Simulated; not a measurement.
# The interstitial Cu_i (void) in SiO2 (P3_121) at charge 0, part 2 of 2

Wanted: the geometry of Cu_i (void) at charge 0 in SiO2 (P3_121), and the states that it brings. We take a cell of 72 host atoms with 1 Cu put in.

Plane-wave PAW DFT, r2SCAN; relaxation and single points of a defect supercell.

So far: The starting structure; Relaxing the atoms, r2SCAN.

**2. Relaxing the atoms, r2SCAN (continued)**

Level of this step: plane-wave PAW DFT, r2SCAN; relaxation of all atoms of a defect supercell; PAW set soft_1.

Relaxation path (22 of 23):

```
step  energy less that of the first step (eV)  largest force component (eV/Å)
   1                                   0.0000                          4.6771
   2                                  -1.9438                          2.7395
   3                                  -3.3017                          0.6219
   4                                  -3.5450                          0.4649
   5                                  -3.7022                          0.2737
   6                                  -3.7714                          0.1549
   7                                  -3.8066                          0.2636
   8                                  -3.8071                          0.6421
   9                                  -3.8218                          0.2444
  10                                  -3.8566                          0.2626
  11                                  -3.8915                          0.2783
  13                                  -3.8101                          0.7574
  14                                  -3.9203                          0.4136
  15                                  -3.9382                          0.0631
  16                                  -3.9466                          0.1185
  17                                  -3.9539                          0.1888
  18                                  -3.9595                          0.1219
  19                                  -3.9652                          0.0585
  20                                  -3.9544                          0.1312
  21                                  -3.9676                          0.0608
  22                                  -3.9703                          0.0113
  23                                  -3.9703                          0.0112
```

Relaxation steps 13, 14, 20 were tried and not accepted.

The atoms that moved most (Å, from the sites as typed, ahead of the random displacement, the mean shift of all atoms taken out):

```
atom      dx      dy      dz  length
Cu73   0.607  -1.457   0.885   1.809
 O44  -0.448   0.144   0.306   0.561
 O59  -0.430  -0.103  -0.327   0.550
 O45   0.039   0.218   0.149   0.267
 O67   0.047  -0.175  -0.177   0.253
 Si3   0.234   0.016  -0.014   0.235
 O40   0.013   0.191   0.078   0.207
 O23   0.197  -0.014   0.003   0.198
```

The largest force component ends at 0.0112 eV/Å, within the tolerance of 0.02 eV/Å. The energy fell by 3.97 eV, counted from the randomly displaced start.

Neighbours of Cu73 at the end:

```
atom  distance (Å)
  O7         2.150
 O24         2.154
Si39         2.315
 O59         2.488
 O44         2.510
 Si3         2.789
Si55         2.976
 O72         2.977
 Si2         2.983
  O4         2.984
```

**3. Levels and charges at this geometry**

Defect states can disperse in a cell of this size, so the energy is taken again at a 2×2×2 shifted mesh, on the relaxed structure. This run also reports how far each state near the gap is spread, and the spin density at the nuclei.

The sampling is now a 2×2×2 shifted mesh.

q0_M1.point/input.yaml reads:

```yaml
crystal:
  checkpoint: "../q0_M1.relax.run"
  host: checkpoint
basis:
  ecutwfc: 500
  xc_grid: 2
hamiltonian:
  xc: r2scan
  pseudopotentials: { kind: paw, paw: { folder: soft_1 } }
kpoints:
  mp_grid: { grid: [2, 2, 2], shift: [0.5, 0.5, 0.5] }
magnetization:
  spin_polarized: true
  initial_magnetization: 1
  spin_locking: { lock_magnetization: hard }
scf:
  occupations: { method: fermi_dirac, width: 0.01 }
  max_iter: 60
output:
  forces: true
  eigenvalues: true
  charged_corrections:
    epsilon: [2.49, 2.49, 2.52]
    static_epsilon: [4.64, 4.64, 4.86]
    defect_position: [1.0, 0.173454, 0.083333]
  eigenstates: { localisation: true }
  populations: true
  efg: {}
  band_densities: [{ bands: [v1, v1] }, { bands: [c1, c1] }]
  write_density: true
  write_potential: true
  volumetric_format: npy
checkpoint:
  read: "../q0_M1.relax.run"
  write: "../q0_M1.point.run"
  compress: false
  write_wavefunctions: false
  write_every: 100000
```

Command:

```console
> dft run input.yaml --threads 4 --pin off --max-ram 15073MiB --backend cpu --events-out ev --progress --plain --runs-dir out
```

Numbers of over 12 decimals in the logs are rounded to 6 here.

The program printed:

```text
[...]
crystal.checkpoint: the structure is that of <dir>, a `relax` run, at its step 23: its result, under r2scan at a charge of 0 e; 73 atoms read, 0 with a starting moment; crystal.structure_sha256 for this input is
[...]
Crystal: 73 atoms, lattice volume = 908.797 Å³
Basis set: ecut = 500 eV, 23025 PW (Γ), exchange–correlation on 144×144×160 points (8 copies of the dense FFT grid, shifted against one another)
Bands: 275, of which v1, the nominal top of the filled ones, is band 202 counted from 1 (201 counted from 0)
Symmetry: 1 space group operations
[...]
k-points: 4 of 8 (time reversal used)
[...]
Stability of the state it starts from, as read at its close in the collinear treatment: not read, because the mixer in use, unlike msr1, does not test its closes by its own steps (another_mixer); its run was given moments
Starting moments: Σ|m| = 1 μB on 73 of 73 sites; this step starts from the density that it was given
[...]
SCF iter   7: F=-49348.993143 eV  HF=-49348.993143 eV  |F-HF|=1.56e-9  |Δ(HF+E_count)|=   1.65e-8  Δρ=5.43e-7 (↑5.43e-7 ↓5.39e-7)  dr2=8.64e-9  dr2_τ=1.31e-10  dr2_m=2.30e-10  M=1.000 μB ∫|m|=1.174 μB  ethr=2.48e-11  ⟨swp⟩=9.4  Hψ=12958  notcnv=0
SCF 1 converged in 7 iterations: F = -49348.993143 eV  dr2 = 8.64e-9
[...]
this state was not tested for a lower state beside it, because the mixer in use, unlike msr1, does not test its closes by its own steps (another_mixer; see scf.mixing.algorithm and scf.lower_state_search)
SCF converged after 7 iterations
Magnetization: 1.0000 μB (202.0000 up, 201.0000 down)
Absolute magnetization: 1.2144 μB (∫|ρ↑−ρ↓|, with the PAW one-centre terms)
[...]
Per-site moments (μB) at R_I (Å): [(-9.703264408576892e-5, 0.660473), (-0.000790913, 0.663172), (0.000339635, 0.657849), [... 70 left out ...]
Free energy (F): -49348.993143 eV
[...]
Internal energy: -49348.993143 eV  (E = F + TS)
E sigma→0 (E₀):  -49348.993143 eV
Fermi energy:    6.889454 (↑ 7.825763, ↓ 6.090397) eV
[...]
--- Forces (eV/Å), atoms counted from 1 ---
  atom   1  Si    -0.00161304    -0.00374187     0.00273625
  atom   2  Si     0.00507143     0.00834510     0.00077249
  [... 2 atoms left out ...]
  atom   5  O      0.00215310     0.00003026    -0.00523533
  atom   6  O     -0.00398227     0.00298842    -0.00406271
  atom   7  O     -0.00277702     0.00668781    -0.00546704
  [... 5 atoms left out ...]
  atom  13  O     -0.00303930    -0.00335826     0.00071130
  [... 25 atoms left out ...]
  atom  39  Si    -0.02214958     0.00241522     0.00849932
  [... 3 atoms left out ...]
  atom  43  O     -0.00193501     0.00336973    -0.00248683
  [... 10 atoms left out ...]
  atom  54  O      0.00328788    -0.00202305    -0.00211950
  [... 4 atoms left out ...]
  atom  59  O      0.00275176     0.00409366     0.00763607
  [... 13 atoms left out ...]
  atom  73  Cu     0.00594045     0.00253509    -0.00033262
  max |Σ_I F_I| component: 1.13e-3 eV/Å
--- PAW observables at the nuclei: V_zz in 10²¹ V/m², potentials from the cell's mean, atoms counted from 1 ---
  atom   1  Si V_zz =    +1.818795   η = 0.7440   by run symmetry: allowed
            electrostatic potential = -1354.035590 V   contact ρ = 12845.144483 e/Å³   contact ρ_s (e/Å³): all electrons -0.004244, valence -0.004196
  [... 6 lines on atoms farther from the defect left out ...]
  atom   5  O  V_zz =    +9.384326   η = 0.1909   by run symmetry: allowed
[...]
atom   6  O  V_zz =    +9.152523   η = 0.1187   by run symmetry: allowed
[...]
atom   7  O  V_zz =    +8.350136   η = 0.6405   by run symmetry: allowed
[...]
atom  13  O  V_zz =    +9.324745   η = 0.1286   by run symmetry: allowed
[...]
atom  39  Si V_zz =    -0.649595   η = 0.9037   by run symmetry: allowed
[...]
atom  43  O  V_zz =    +9.112574   η = 0.3992   by run symmetry: allowed
[...]
atom  54  O  V_zz =    +9.080600   η = 0.2482   by run symmetry: allowed
[...]
atom  59  O  V_zz =    +7.567820   η = 0.4766   by run symmetry: allowed
[...]
atom  73  Cu V_zz =    +3.771568   η = 0.7866   by run symmetry: allowed
[...]
--- Band table (eV; the first three rows and the last of 8) ---
[...]
[... further k-points left out ...]
--- Löwdin populations: 73 sites ---
  site symbol       q [e]    m [muB]
     0     Si      2.2072     0.0012
     1     Si      2.2524    -0.0009
  [... 2 atoms left out ...]
     4      O      6.7897     0.0004
     5      O      6.7892     0.0036
     6      O      6.8175     0.0125
  [... 5 atoms left out ...]
    12      O      6.7897     0.0019
  [... 25 atoms left out ...]
    38     Si      2.5290     0.2370
  [... 3 atoms left out ...]
    42      O      6.7911     0.0075
  [... 10 atoms left out ...]
    53      O      6.7917     0.0010
  [... 4 atoms left out ...]
    58      O      6.7703     0.1413
  [... 13 atoms left out ...]
    72     Cu     18.4649     0.3419
  spilling = 0.013170 (of n_electrons = 403.000000)
--- Band densities, each state counted as filled ---
  window                                       electrons  max residual (eV)  cut levels
  bands: [v1, v1]                    1.000000 + 1.000000             4.5e-4           0
  bands: [c1, c1]                    1.000000 + 1.000000             3.0e-4           0
```

It took 5.6 min on 4 threads of Arm Neoverse V1, shared host; peak memory 6.4 GiB.

Under r2SCAN at a 2×2×2 shifted mesh the largest force component on this structure is 0.02 eV/Å.

States next to the filling edge at the first k-point, on the run's own zero (eigenstates.tsv). The participation number counts the atoms that a state is spread over, of 73; bands count from 0.

```
spin  band  energy (eV)  occupation  participation  largest share on  share
down   195        2.472        1.00           10.1               O43   0.22
down   196        4.150        1.00            1.2              Cu73   0.90
down   197        4.427        1.00            1.1              Cu73   0.96
down   198        4.470        1.00            1.1              Cu73   0.96
down   199        4.511        1.00            1.2              Cu73   0.90
down   200        4.672        1.00            1.3              Cu73   0.89
down   201        7.540        0.00            5.3              Cu73   0.37
down   202        9.724        0.00           59.2              Cu73   0.05
down   203       10.141        0.00           35.7              Cu73   0.09
down   204       10.358        0.00           52.4              Cu73   0.05
down   205       10.844        0.00           55.5                O4   0.04
  up   196        3.986        1.00            1.4              Cu73   0.84
  up   197        4.365        1.00            1.1              Cu73   0.96
  up   198        4.377        1.00            1.1              Cu73   0.95
  up   199        4.420        1.00            1.2              Cu73   0.90
  up   200        4.580        1.00            1.3              Cu73   0.88
  up   201        6.276        1.00            4.7              Cu73   0.39
  up   202        9.575        0.00           31.0              Cu73   0.13
  up   203        9.889        0.00           24.1              Cu73   0.15
  up   204       10.257        0.00           44.4              Cu73   0.08
  up   205       10.711        0.00           42.8              Cu73   0.08
  up   206       10.781        0.00           46.1               O35   0.05
```

Under r2SCAN at the first k-point of a 2×2×2 shifted mesh, the highest filled state is spin up, spread over 5 of 73 atoms, and the lowest empty one, 1.26 eV above it, is spin down, spread over 5 of 73 atoms.

Löwdin populations of the atoms near the centre, and their excess over far atoms of the same element, which can also hold differences between inequivalent host sites (the log counts sites from 0):

```
atom  distance from the centre (Å)  electrons  excess
Cu73                          1.80     18.465       -
 O54                          2.29      6.792   0.001
  O6                          2.30      6.789  -0.002
 O13                          2.37      6.790  -0.001
  O7                          2.39      6.817   0.027
Si39                          2.42      2.529   0.329
 Si1                          2.50      2.207   0.008
 O59                          2.60      6.770  -0.020
```

The largest moments in the atoms' spheres: O59 0.13, O44 0.13, Cu73 0.05, Si39 0.03, O24 0.01, O7 0.01 μB.

Isotropic hyperfine couplings from the contact spin densities (Fermi contact term with core polarisation, no dipolar part), the largest:

```
atom  isotope  distance from the centre (Å)  contact spin density (e/Å³)  A (MHz)
Cu73     63Cu                          1.80                         23.5   4122.4
Si39     29Si                          2.42                         1.73   -227.5
 O59      17O                          2.60                         1.33   -119.4
 O44      17O                          2.79                         1.29   -116.2
 O24      17O                          3.78                        0.262    -23.5
  O7      17O                          2.39                        0.262    -23.5
 O43      17O                          2.72                        0.104     -9.4
 O60      17O                          4.05                        0.104     -9.4
 Si2     29Si                          2.89                      -0.0624      8.2
  O4      17O                          3.49                       0.0904     -8.1
```

Spin density in the bc plane at fractional x = 0.000, through the centre, with atoms of Si and Cu within 0.45 Å of it.

Ten even steps from '0' (-0.12 e/Å³) to '9' (0.05 e/Å³), each cell a mean:
```
7777777777777777777777777777
7777777777777777777777777777
7777777777777777777777777777
7777777777777777777777777777
7777777777777777777777777777
7777777777777777777777777777
7777777777777777777777777777
7777777777777777777777777777
7777777777777777777777777777
7777777777777777777777777777
7777777777777777777777777777
7777777777777777777777777777
7777777777777777777777777777
7777777777777777777777777777
7777777777777777777777777777
7777667777777777777777777777
7777666777777777777777777777
9987766777777777777777777778
8999877777777777777777777777
0489877777777777777777777762
2589987777777777777777777775
8999877777777777777777777788
8888777777777777777777777778
7777777777777777777777777777
```
Columns run along b (9.8 Å), rows up along c (10.8 Å). Atoms in or near the plane, at fractional coordinates: Si at (0.24, 0.34), Si at (0.23, 0.83), Si at (0.74, 0.33), Si at (0.74, 0.84), Cu at (0.00, 0.16).

Valence density in the bc plane at fractional x = 0.000, through the centre, with atoms of Si and Cu within 0.45 Å of it. It is the smooth field of the valence electrons, not physical close to the nuclei.

Ten steps, logarithmic in the rise over the least value, from '0' (0 e/Å³) to '9' (33 e/Å³), each cell a mean:
```
0000000123210000000001232100
0000001233310000000111233200
0000111122210000001111222100
0000110011000000001100111000
0000110111100000001101111000
0000111233210000000111232100
0000001233310000000001333100
0000000122210000000001122100
0000000000000000000000000000
0000000000000000000000000000
0000000000000000000000000000
0000000012210000000000011000
0000000134431000000001232100
0000111134421000000012333100
0001111122210000001111222100
0001110011100000001100111000
0000110122100000001101111000
1100001233210000001111221100
5421000134310000000001222113
9841000112210000000000111137
9741000000000000000000000026
3310000000000000000000000012
0000000000000000000000000000
0000000011100000000000011000
```
Columns run along b (9.8 Å), rows up along c (10.8 Å). Atoms in or near the plane, at fractional coordinates: Si at (0.24, 0.34), Si at (0.23, 0.83), Si at (0.74, 0.33), Si at (0.74, 0.84), Cu at (0.00, 0.16).

Electrostatic potential energy in the bc plane at fractional x = 0.000, through the centre, with atoms of Si and Cu within 0.45 Å of it. With pseudopotentials it is smooth inside the atoms' cores, unlike the true potential.

Values in eV, 13 rows by 16 columns, each cell a mean:
```
 10  10   8   4   2  -6   8  11  11  10   8   4   3  -5   6  11
 11   8  -5 -22 -21  -4   9  11  11   9  -2 -22 -22  -7   8  11
 11   8  -7 -22 -22  -3   9  11  11   9  -2 -22 -22  -6   8  11
 11  10   7   2   0  -8   8  11  11  10   8   4   1  -7   7  11
 11  11  10  10  10   9  10  11  11  11  10  10  10  10  10  11
 11  11  10  10  10  10  10  11  11  11  10  10  10  10  10  11
 11  11   9   8   6  -8   2  11  11  10   9   9   8   5   9  11
 11  10   4 -11 -15 -14   2  11  11   9   4  -9 -10  -9   7  11
 10   8  -5 -24 -21 -11   8  11  11   8  -9 -22 -23  -7   8  10
 -1   5   4  -8 -11 -10   7  11  11   9   2 -14 -13   0   7   4
-31 -15   7   9   7   1   9  11  11  10   9   8   7   7   5 -22
-19  -4   8  10  10  10  10  11  11  11  10  10  10  10   7  -9
  8   9  10  10  10  10  10  11  11  11  10  10  10  10  10   9
```
Columns run along b (9.8 Å; values clipped at the 3rd and 97th percentile), rows up along c (10.8 Å). Atoms in or near the plane, at fractional coordinates: Si at (0.24, 0.34), Si at (0.23, 0.83), Si at (0.74, 0.33), Si at (0.74, 0.84), Cu at (0.00, 0.16).

**4. Outcome**

* charge: 0
* total moment: 1.00 μB, locked in the input
* energy gained in the first finished relaxation of this state as set up: 3.97 eV, from the start as set up
* largest displacement from the places given at the start: 1.81 Å
* neighbours of Cu73: O 2.15, O 2.15, Si 2.31, O 2.49, O 2.51, Si 2.79 Å
* highest filled state at the first k-point: spin up, spread over 5 of 73 atoms
* lowest empty state at the first k-point: 1.26 eV above it, spin down, spread over 5 of 73 atoms
* largest contact hyperfine coupling: 4122 MHz (63Cu, Cu73)

In words: At charge 0 the cell relaxes by 3.97 eV from its start (a figure that depends in part on that start) in its first finished relaxation; after the last one (r2SCAN) atoms stand up to 1.81 Å from the places given at the start; at the first k-point the highest filled state is spread over 5 of 73 atoms and the lowest empty one lies 1.26 eV above it. The energy fell by 3.970 eV from the randomly displaced start; against the sites as typed, Cu73 ends farthest off, by 1.81 Å, once the mean shift is taken out. Cu73 ends 1.80 Å from where it was put, so the defect's name tells the start alone. What this leaves open: r2SCAN makes the gap too small and tends to spread out bound carriers.

[Logs are printed without paths, hosts, clocks, repeated set-up lines and the standing remarks that a program may print on its own settings, such as how far it seeks lower states.]

[Hosts, paths, dates, database ids (printed as entryN), source tags and the programs' standing remarks are cut or masked in the printed files.]

[A defect's name tells the site on which it was built; relaxed atoms can leave that site.]

[For some hosts the program warned that the k-mesh of the response run may be too coarse for force constants and the static dielectric constant; such warnings are not shown here.]
